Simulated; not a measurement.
**ZnO (P6_3mc):V_Zn, thermodynamic levels from a 72-atom cell**

Wanted: the transition levels of a vacancy in ZnO (P6_3mc), from a cell of 72 host atoms with 1 Zn taken out.

Program: an electronic-structure code. Level of theory: place-levels on r2SCAN runs: charge-transition levels and formation energies with image-charge correction and potential alignment at the atomic sites; PAW set soft_1. Results are calculated unless marked as measured.

**1. The structure**

The cell holds 71 atoms: 35 Zn and 36 O. Its edges and angles: a = 9.559 Å, b = 9.559 Å, c = 10.268 Å, α = 90.0°, β = 90.0°, γ = 120.0°. It derives from ZnO (space group P6_3mc). Nearest the centre at fractional (0.444, 0.556, 0.500): O11 at 1.94 Å, O42 at 1.94 Å, O35 at 1.94 Å, O39 at 1.95 Å, Zn13 at 3.16 Å, Zn44 at 3.16 Å, Zn37 at 3.16 Å, Zn9 at 3.16 Å.

Coordinates:

```xyz
71
Lattice="9.5591 0.0000 0.0000 -4.7796 8.2784 0.0000 0.0000 0.0000 10.2681" Properties=species:S:1:pos:R:3 pbc="T T T"
Zn    1.5932    0.9198    2.5692
Zn    0.0000    1.8397    0.0021
O     1.5932    0.9198    4.5174
O     0.0000    1.8397    1.9504
Zn    1.5932    0.9198    7.7032
Zn    0.0000    1.8397    5.1362
O     1.5932    0.9198    9.6514
O     0.0000    1.8397    7.0844
Zn    0.0000    3.6793    2.5692
Zn   -1.5932    4.5991    0.0021
O     0.0000    3.6793    4.5174
O    -1.5932    4.5991    1.9504
Zn    0.0000    3.6793    7.7032
Zn   -1.5932    4.5991    5.1362
O     0.0000    3.6793    9.6514
O    -1.5932    4.5991    7.0844
Zn   -1.5932    6.4388    2.5692
Zn   -3.1864    7.3586    0.0021
O    -1.5932    6.4388    4.5174
O    -3.1864    7.3586    1.9504
Zn   -1.5932    6.4388    7.7032
Zn   -3.1864    7.3586    5.1362
O    -1.5932    6.4388    9.6514
O    -3.1864    7.3586    7.0844
Zn    4.7796    0.9198    2.5692
Zn    3.1864    1.8397    0.0021
O     4.7796    0.9198    4.5174
O     3.1864    1.8397    1.9504
Zn    4.7796    0.9198    7.7032
Zn    3.1864    1.8397    5.1362
O     4.7796    0.9198    9.6514
O     3.1864    1.8397    7.0844
Zn    3.1864    3.6793    2.5692
Zn    1.5932    4.5991    0.0021
O     3.1864    3.6793    4.5174
O     1.5932    4.5991    1.9504
Zn    3.1864    3.6793    7.7032
O     3.1864    3.6793    9.6514
O     1.5932    4.5991    7.0844
Zn    1.5932    6.4388    2.5692
Zn    0.0000    7.3586    0.0021
O     1.5932    6.4388    4.5174
O     0.0000    7.3586    1.9504
Zn    1.5932    6.4388    7.7032
Zn    0.0000    7.3586    5.1362
O     1.5932    6.4388    9.6514
O     0.0000    7.3586    7.0844
Zn    7.9659    0.9198    2.5692
Zn    6.3727    1.8397    0.0021
O     7.9659    0.9198    4.5174
O     6.3727    1.8397    1.9504
Zn    7.9659    0.9198    7.7032
Zn    6.3727    1.8397    5.1362
O     7.9659    0.9198    9.6514
O     6.3727    1.8397    7.0844
Zn    6.3727    3.6793    2.5692
Zn    4.7796    4.5991    0.0021
O     6.3727    3.6793    4.5174
O     4.7796    4.5991    1.9504
Zn    6.3727    3.6793    7.7032
Zn    4.7796    4.5991    5.1362
O     6.3727    3.6793    9.6514
O     4.7796    4.5991    7.0844
Zn    4.7796    6.4388    2.5692
Zn    3.1864    7.3586    0.0021
O     4.7796    6.4388    4.5174
O     3.1864    7.3586    1.9504
Zn    4.7796    6.4388    7.7032
Zn    3.1864    7.3586    5.1362
O     4.7796    6.4388    9.6514
O     3.1864    7.3586    7.0844
```

The host's dielectric constants go in as inputs: (5.30, 5.30, 5.34) for the electrons alone, (10.07, 10.07, 10.93) with the ions, from a response run on this crystal (DFPT, PBEsol) at that run's own cell.

The relaxed host is scaled by −1.5 % along all axes; the dielectric constants are those of the unstrained host.

The cell's shortest repeat is 9.6 Å.

**2. What was run first**

Levels follow from differences of total energies between charge states, each relaxed by itself.

Each atom starts 0.05 Å or so off its site in a random direction: a symmetric start keeps its symmetry, and would miss off-centre moves and Jahn–Teller distortions. Forces are taken at one point at (¼, ¼, ¼). The cell holds 2 electrons more than the neutral one, with a uniform background that keeps it neutral on the whole.

The sampling was tested on the host first: at the k-points planned (1x1x1 shifted 0.25 0.25 0.25) its energy lies -0.008 eV an atom from the dense-mesh value, under the bound of 0.02 eV set for this test; that bounds the host's error, not the defect's.

One state's input; the others differ in charge, spin, start and seed, and in occupations where the table says so.

Input file qm2.relax/input.yaml:

```yaml
crystal:
  lattice:
    - [3.18637206, 0.0, 0.0]
    - [-1.59318603, 2.75947915, 0.0]
    - [0.0, 0.0, 5.13402537]
  atoms:
    - { symbol: Zn, position: [0.66666667, 0.33333333, 0.50041752] }
    - { symbol: Zn, position: [0.33333333, 0.66666667, 0.00041752] }
    - { symbol: O, position: [0.66666667, 0.33333333, 0.87989248] }
    - { symbol: O, position: [0.33333333, 0.66666667, 0.37989248] }
  supercell: [3, 3, 2]
  defects: [{ vacancy: 37 }]
total_charge: -2
basis:
  ecutwfc: 500
  xc_grid: 2
hamiltonian:
  xc: r2scan
  pseudopotentials: { kind: paw, paw: { folder: soft_1 } }
kpoints:
  mp_grid: { grid: [1, 1, 1], shift: [0.25, 0.25, 0.25] }
scf:
  occupations: { method: fixed }
  max_iter: 100
output:
  forces: true
  charged_corrections: { epsilon: [5.3, 5.3, 5.34], static_epsilon: [10.07, 10.07, 10.93] }
relax:
  f_tol: 0.02
  max_steps: 80
  random_displacement: { amplitude: 0.05, seed: 8825 }
checkpoint:
  write: "../qm2.relax.run"
  compress: false
  write_wavefunctions: true
  write_every: 100000
```

On the command line:

```bash
dft run input.yaml --threads 8 --pin off --max-ram 15073MiB --backend cpu --events-out ev --progress --plain --runs-dir out
```

The relaxed structure is kept and the sampling changed to a 2×2×2 shifted mesh.

The run of this state that the levels use, under r2SCAN:

Input file qm2.point/input.yaml:

```yaml
crystal:
  checkpoint: "../qm2.relax.run"
  host: checkpoint
total_charge: -2
basis:
  ecutwfc: 500
  xc_grid: 2
hamiltonian:
  xc: r2scan
  pseudopotentials: { kind: paw, paw: { folder: soft_1 } }
kpoints:
  mp_grid: { grid: [2, 2, 2], shift: [0.5, 0.5, 0.5] }
scf:
  occupations: { method: fermi_dirac, width: 0.01 }
  max_iter: 100
output:
  forces: true
  eigenvalues: true
  charged_corrections:
    epsilon: [5.3, 5.3, 5.34]
    static_epsilon: [10.07, 10.07, 10.93]
    defect_position: [0.444444, 0.555556, 0.500209]
  eigenstates: { localisation: true }
  populations: true
checkpoint:
  read: "../qm2.relax.run"
  write: "../qm2.point.run"
  compress: false
  write_wavefunctions: false
  write_every: 100000
```

Relaxations under r2SCAN at one point at (¼, ¼, ¼); times on 8 threads of Arm Neoverse V2, shared host:

```csv
charge,moment (μB),occupations,outcome,steps,largest displacement against the far atoms (Å),time
−2,0,fixed,converged,6,0.15,87 s
−1,1,fixed,converged,7,0.12,4.7 min
0,0,fixed,not converged,-,-,91 s
0,0,fermi-dirac,converged,7,0.10,2.3 min
+1,1,fixed,converged,6,0.10,4.5 min
0,2,fixed,converged,6,0.10,4.6 min
```

Single points under r2SCAN at a 2×2×2 shifted mesh; times on 8 threads of Arm Neoverse V2, shared host:

| charge | moment (μB) | occupations | outcome | time |
| --- | --- | --- | --- | --- |
| −2 | 0 | fermi-dirac | converged | 74 s |
| −1 | 1 | fermi-dirac | converged | 4.3 min |
| 0 | 0 | fermi-dirac | converged | 2.2 min |
| +1 | 1 | fermi-dirac | converged | 4 min |
| 0 | 2 | fermi-dirac | converged | 4.6 min |

Distances (Å) from the ideal centre to the nearest atoms after relaxation with r2SCAN:

```csv
charge,moment (μB),1.,2.,3.,4.,5.,6.
−2,0,O 2.00,O 2.01,O 2.02,O 2.10,Zn 3.06,Zn 3.07
−1,1,O 2.03,O 2.03,O 2.04,O 2.04,Zn 3.06,Zn 3.07
0,0,O 2.02,O 2.03,O 2.04,O 2.04,Zn 3.07,Zn 3.08
0,2,O 1.99,O 2.01,O 2.04,O 2.04,Zn 3.07,Zn 3.08
+1,1,O 1.99,O 2.01,O 2.04,O 2.04,Zn 3.07,Zn 3.08
```

**3. Placing the levels, r2SCAN**

A charged cell interacts with its images and the background, and its potential has another zero than the host's. place-levels removes the first by a point-charge model, screened by the static dielectric constant since the ions have relaxed around the charge, and the second by comparing potentials at atoms far from the defect.

The host is a run of the defect-free crystal in the same cutoffs, grids and k-points, so that basis and sampling errors cancel in part in the differences. The host is run in a cell of 8 atoms on a matching mesh. Its band edges are searched through the zone by a band path, so the gap is smaller than, or equal to, that on the mesh. Chemical potentials are energies per atom of Zn (hcp), run with the same functional and cutoff.

Input file levels.point.yaml:

```yaml
host:
  run: host.point.run
states: [qm2.point.run, qm1_M1.point.run, q0.point.run, qp1_M1.point.run, q0_M2.point.run]
geometry_from:
  qm2.point.run: qm2.relax.run
  qm1_M1.point.run: qm1_M1.relax.run
  q0.point.run: q0.relax_smeared.run
  qp1_M1.point.run: qp1_M1.relax.run
  q0_M2.point.run: q0_M2.relax.run
  host.point.run: host.relax.run
chemical_potentials:
  Zn:
    energy: -3325.676395
    dataset: "<sha256 of the dataset>"
epsilon: [5.3, 5.3, 5.34]
static_epsilon: [10.07, 10.07, 10.93]
vertical:
  - { from: qm2.point.run, to: qm2.point_neutral.run }
  - { from: qm1_M1.point.run, to: qm1_M1.point_neutral.run }
  - { from: qp1_M1.point.run, to: qp1_M1.point_neutral.run }
```

On the command line:

```bash
dft place-levels levels.point.yaml -- --threads 8 --pin off --max-ram 15073MiB
```

Numbers of over 12 decimals in the logs are rounded to 6 here.

What it wrote:

```text
[... repeated set-up lines and file paths are left out, and long positions are rounded to six places ...]
(+1/0) 0.000 eV above the valence edge (-0.186 eV without the band-filling correction), 1.300 eV under the conduction edge
(0/-1) 0.165 eV above the valence edge, 1.135 eV under the conduction edge
(-1/-2) 0.649 eV above the valence edge, 0.650 eV under the conduction edge
formation energy of charge +1: +5.966 eV with the Fermi level at the valence edge
formation energy of charge 0: +5.966 eV with the Fermi level at the valence edge
formation energy of charge -1: +6.131 eV with the Fermi level at the valence edge
formation energy of charge -2: +6.780 eV with the Fermi level at the valence edge
vertical -2 to 0: no energy, since no alignment is typed
  the change from vertical[0].from (qm2.point.run) to vertical[0].to (qm2.point_neutral.run): by its potential at epsilon [5.3, 5.3, 5.34] it stands at 0.492 0.506 0.467, with an rms radius of about 4.2 Å (2.4 2.4 2.3 Å across the planes of the cell's [...]
vertical -1 to 0: no energy, since no alignment is typed
  the change from vertical[1].from (qm1_M1.point.run) to vertical[1].to (qm1_M1.point_neutral.run): by its potential at epsilon [5.3, 5.3, 5.34] it stands at 0.453 0.547 0.619, with an rms radius of about 5.2 Å (2.8 2.8 3.3 Å across the planes of the cell's [...]
vertical +1 to 0: no energy, since no alignment is typed
  the change from vertical[2].from (qp1_M1.point.run) to vertical[2].to (qp1_M1.point_neutral.run): by its spins about the atoms it stands at 0.500 0.508 0.439, with an rms radius of about 2.2 Å (1.4 1.5 0.8 Å across the planes of the cell's vectors); [...]
  edges by r2scan, gap 1.300 eV; the host is sampled to repeats of 19.12 Å
  the defect's cells are sampled to repeats of 19.12 Å, like sampling
  charge +1: -136892.5272 eV with its correction of -0.322 eV, at epsilon [10.07, 10.07, 10.93], aligned at sites: -0.5341 eV, mean over 33 atomic sites at or beyond 4.78 Å from the defect at [0.4444, 0.5556, 0.5002], with +0.000000 for the charge's moments [...]
  states[3] (qp1_M1.point.run): levels filled in part (TS 0.004 eV): its energy is of no whole electron's
  charge 0: +0.000 eV for its dipole among its images, +0.009 omitted
  charge -1: -136877.2997 eV with its correction of +0.544 eV, at epsilon [10.07, 10.07, 10.93], aligned at sites: -0.3316 eV, mean over 33 atomic sites at or beyond 4.78 Å from the defect at [0.4444, 0.5556, 0.5002], with -0.012796 for the charge's moments [...]
  states[1] (qm1_M1.point.run): levels filled in part (TS 0.004 eV): its energy is of no whole electron's
  charge -2: -136869.0262 eV with its correction of +1.378 eV, at epsilon [10.07, 10.07, 10.93], aligned at sites: -0.2640 eV, mean over 33 atomic sites at or beyond 4.78 Å from the defect at [0.4444, 0.5556, 0.5002], with +0.000000 for the charge's moments [...]
  charge 0: states[2] (q0.point.run) stands 0.047 eV higher, with a moment of 0.00 μB against 2.00
  states[2] (q0.point.run): levels filled in part (TS 0.014 eV): its energy is of no whole electron's
  of states[3] (qp1_M1.point.run): it parts from the run at its places by a charge that spreads by about 1.5 Å along one vector (1.4 Å or more is wide), by the spins about the atoms, where the cell does not tell a trapped carrier from a band state. [...]
  of states[4] (q0_M2.point.run): its moments are held at its close (magnetization.spin_locking), by a field of 0.010 eV a Bohr magneton, and its energy and levels are of the state that this holds: a run that lets them go can end lower; [...]
  of states[1] (qm1_M1.point.run): it parts from the run at its places by a charge that spreads by about 2.8 Å along one vector (1.4 Å or more is wide), by its potential at epsilon [5.3, 5.3, 5.34], taken for that of held ions (one typed too small widens it), [...]
  of states[0] (qm2.point.run): it parts from the run at its places by a charge that spreads by about 2.4 Å along one vector (1.4 Å or more is wide), by its potential at epsilon [5.3, 5.3, 5.34], taken for that of held ions (one typed too small widens it), [...]
  of vertical[0].from (qm2.point.run): it parts from the run at its places by a charge that spreads by about 2.4 Å along one vector (1.4 Å or more is wide), by its potential at epsilon [5.3, 5.3, 5.34], taken for that of held ions (one typed too small widens [...]
  vertical[0].to (qm2.point_neutral.run): levels filled in part (TS 0.013 eV): its energy is of no whole electron's
  vertical[1].from (qm1_M1.point.run): levels filled in part (TS 0.004 eV): its energy is of no whole electron's
  of vertical[1].from (qm1_M1.point.run): stability_check_not_made; [...]
  vertical[1].to (qm1_M1.point_neutral.run): levels filled in part (TS 0.014 eV): its energy is of no whole electron's
  vertical[2].from (qp1_M1.point.run): levels filled in part (TS 0.004 eV): its energy is of no whole electron's
  of vertical[2].from (qp1_M1.point.run): its moments are held at its close (magnetization.spin_locking), by a field of 0.020 eV a Bohr magneton, and its energy and levels are of the state that this holds: a run that lets them go can end lower; [...]
  vertical[2].to (qp1_M1.point_neutral.run): levels filled in part (TS 0.013 eV): its energy is of no whole electron's
```

Run time: 0.49 s. Hardware: 8 threads of Arm Neoverse V2, shared host.

Levels between the charges placed, in eV above the valence top:

|  | gap (eV) | (+1/0) | (0/−1) | (−1/−2) |
| --- | --- | --- | --- | --- |
| r2SCAN | 1.30 | 0.00 | 0.16 | 0.65 |

Corrections by state:

```csv
charge,moment (μB),image terms and alignment (eV),band filling (eV),ε used,"over the lowest of its charge, as the program ranks them, band filling apart (eV)"
+1,1.0,-0.322,-0.186,"principal values (10.07, 10.07, 10.93)",0.000
0,2.0,0.000,-,-,0.000
−1,1.0,0.544,-,"principal values (10.07, 10.07, 10.93)",0.000
−2,0.0,1.378,-,"principal values (10.07, 10.07, 10.93)",0.000
0,0.0,0.000,-,-,0.047
```

The charged structures listed were also run neutral, and place-levels reads from each pair, by the potential or the spins, how wide the charge is by which they differ; that can be the carrier of either run.

```
charge  rms radius (Å)  spread where it is widest against the cell (Å)  wide from (Å)  reading
    +1             2.2                                            1.47           1.43     wide
    −1             5.2                                            2.84           1.43     wide
    −2             4.2                                            2.43           1.43     wide
```

The neutral runs of these pairs need not share the spin of the lowest neutral state, and very wide values only mean spread over the cell.

From the program's caveats on the states, each cut to its opening words:

- charge +1 (1 μB): it parts from the run at its places by a charge that spreads by about 1.5 Å along one vector (1.4 Å or more is wide), by the spins about the atoms, where the [...]
- charge +1 (1 μB): a band-filling correction moves a carrier to the host's band edge, which changes its energy by -0.186 eV
- charge +1 (1 μB): its moments are held at its close (magnetization.spin_locking), by a field of 0.020 eV a Bohr magneton, and its energy and levels are of the state that this [...]
- charge +1 (1 μB), 0 (2 μB), −1 (1 μB): flagged: stability check not made
- charge 0 (2 μB): its moments are held at its close (magnetization.spin_locking), by a field of 0.010 eV a Bohr magneton, and its energy and levels are of the state that this [...]
- charge −1 (1 μB): it parts from the run at its places by a charge that spreads by about 2.8 Å along one vector (1.4 Å or more is wide), by its potential at epsilon [5.3, 5.3, [...]
- charge −2: it parts from the run at its places by a charge that spreads by about 2.4 Å along one vector (1.4 Å or more is wide), by its potential at epsilon [5.3, 5.3, [...]
- charge −2: its alignment with the host at atomic sites is doubtful: the mean over the far sites moves by +0.0587 eV from their farther parts to their nearer, more than [...]

The host's formation energy from the elements is -1.622 eV per atom at this strain; it sets how far the chemical potentials can move.

Limit set by the element alone; other compounds of these elements are not counted. Chemical potentials from the elements' reference states: O 0.00 eV, Zn -3.24 eV. Formation energy by charge state (O-rich; gap 1.30 eV):

```
charge  at valence top (eV)  at conduction bottom (eV)  correction included (eV)
    +1                 2.72                       4.02                     -0.51
     0                 2.72                       2.72                      0.00
    −1                 2.89                       1.59                      0.54
    −2                 3.54                       0.94                      1.38
```

```
Fermi level (eV)  lowest formation energy (eV)
            0.00                          2.72
            0.12                          2.72
            0.24                          2.65
            0.35                          2.53
            0.47                          2.42
            0.59                          2.30
            0.71                          2.12
            0.83                          1.88
            0.95                          1.65
            1.06                          1.41
            1.18                          1.17
            1.30                          0.94
```

Limit set by the element alone; other compounds of these elements are not counted. Chemical potentials from the elements' reference states: Zn 0.00 eV, O -3.24 eV. Formation energy by charge state (Zn-rich; gap 1.30 eV):

| charge | at valence top (eV) | at conduction bottom (eV) | correction included (eV) |
| --- | --- | --- | --- |
| +1 | 5.97 | 7.27 | -0.51 |
| 0 | 5.97 | 5.97 | 0.00 |
| −1 | 6.13 | 4.83 | 0.54 |
| −2 | 6.78 | 4.18 | 1.38 |

Fermi level (eV), lowest formation energy (eV) and a bar from the least value:
```
     0.00       5.97 ##############################
     0.12       5.97 ##############################
     0.24       5.89 #############################
     0.35       5.78 ###########################
     0.47       5.66 #########################
     0.59       5.54 #######################
     0.71       5.36 ####################
     0.83       5.13 ################
     0.95       4.89 ############
     1.06       4.65 ########
     1.18       4.42 ####
     1.30       4.18
```

**4. Outcome**

| Quantity | Value |
| --- | --- |
| gap of the host | 1.30 eV (r2SCAN) |
| level (plus 1/0) | 0.00 eV above the valence top (-0.19 eV above the valence top without the band-filling term) |
| level (0/minus 1) | 0.16 eV above the valence top |
| level (minus 1/minus 2) | 0.65 eV above the valence top |
| lowest of the charges placed, just above the valence top (0.02 eV) | 0 |
| lowest of the charges placed, just below the conduction bottom (0.02 eV) | −2 |
| lowest formation energy at mid-gap of the charges run, O-rich | 2.24 eV |
| lowest formation energy at mid-gap of the charges run, Zn-rich | 5.48 eV |

**Reading.** Of the charges placed (−2, −1, 0 and +1), the lowest changes at 0.16 eV (0/−1) and 0.65 eV (−1/−2) above the valence top, in a gap of 1.30 eV. (0/−1) and (−1/−2) lie nearer to a band edge than the share of the finite-size correction in them (0.54 and 0.83 eV), and that correction holds for a localised charge alone. Charges below −2 were not placed, so these runs say nothing of levels that involve them. States placed: +1 at 1 μB; 0 at 2 μB and 0 μB; −1 at 1 μB; −2 at 0 μB. Other spin states or structures, where not listed, weren't placed. The program finds carriers beyond a band edge of the host and adds a band-filling term at charge +1 (-0.19 eV); steps to such a charge show no bound level, and a defect level inside a band would be read the same way. The program doubts the alignment of potentials for at least one state, a sign that the cell is small. Keep in mind: r2SCAN makes the gap too small and tends to spread out bound carriers; where a gas molecule sets a chemical potential or the host's formation energy, its binding is uncorrected; force components of up to 0.11 eV/Å remain in a run at the final settings.

[Logs are printed without paths, hosts, clocks, repeated set-up lines and the standing remarks that a program may print on its own settings, such as how far it seeks lower states.]

[Hosts, paths, dates, database ids (printed as entryN), source tags and the programs' standing remarks are cut or masked in the printed files.]

[Where a table of states has a column of steps, it counts the stored structures, which are thinned; the runs took as many ionic steps or more.]

[A defect's name tells the site on which it was built; relaxed atoms can leave that site.]

[For some hosts the program warned that the k-mesh of the response run may be too coarse for force constants and the static dielectric constant; such warnings are not shown here.]
